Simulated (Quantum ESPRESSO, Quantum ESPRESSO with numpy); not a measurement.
Records of electronic-structure calculations.

**Band extrema and thermoelectric coefficients of CeO2**

Symmetry: Fm-3m, No. 225, cubic system. Conventional cell: a = 5.469 Å, b = 5.469 Å, c = 5.469 Å, α = 90.00°, β = 90.00°, γ = 90.00°. Nearest to Ce lie 8 O at 2.37 Å. Nearest to O lie 4 Ce at 2.37 Å. Farther neighbours and most contacts between anions are not listed.

```yaml
method: DFT PBE, scalar-relativistic, plane waves, SSSP efficiency pseudopotentials
program: Quantum ESPRESSO 7.5 and Quantum ESPRESSO with numpy post-processing
settings_of_one_run: cutoff 60 Ry, 8×8×8 k-mesh, fixed occupations, SCF threshold 1.00e-11 Ry
cost: 8 runs, 8.8 min in all on 4 MPI ranks of Arm Neoverse V1, shared host (the runs of this entry)
notes: Semilocal functionals usually give gaps that are too small, and light masses that are too light along with them. Spin–orbit coupling is left out, which can shift and split bands of the heavier elements. The run has no spin, although the cell holds d or f elements that can carry moments.
gap: 1.847 eV, indirect
valence_band_maximum: Γ–K at 0.71
conduction_band_minimum: L
electron_masses_m: 1.46, 11.6, 11.6
electron_valleys: 4
hole_masses_m: 1.1, 1.43, 2.09
hole_valleys: 12
seebeck_coefficient_at_300_k_n_type_1e19_cm_minus3_x_y_z: -685, -685, -685 µV/K
seebeck_coefficient_at_300_k_p_type_1e19_cm_minus3_x_y_z: 570, 570, 570 µV/K
```

CeO2 has an indirect gap of 1.85 eV at this level, from Γ–K at 0.71 to L, with conductivity masses of 3.5 mₑ (from the curvature) for electrons and 1.4 mₑ for holes. The thermal electron mass at 300 K is 8.6 mₑ, far from the curvature value, so the band is not a simple parabola over kT or further valleys take part. The conduction valley is strongly anisotropic: its heaviest mass is 7.9 times its lightest.

[Launcher and loader lines and one remark on files are left out of these logs.]

[Logs are printed without paths, hosts, clocks, repeated set-up lines and the standing remarks that a program may print on its own settings, such as how far it seeks lower states.]

[Hosts, paths, dates, database ids (printed as entryN), source tags and the programs' standing remarks are cut or masked in the printed files.]
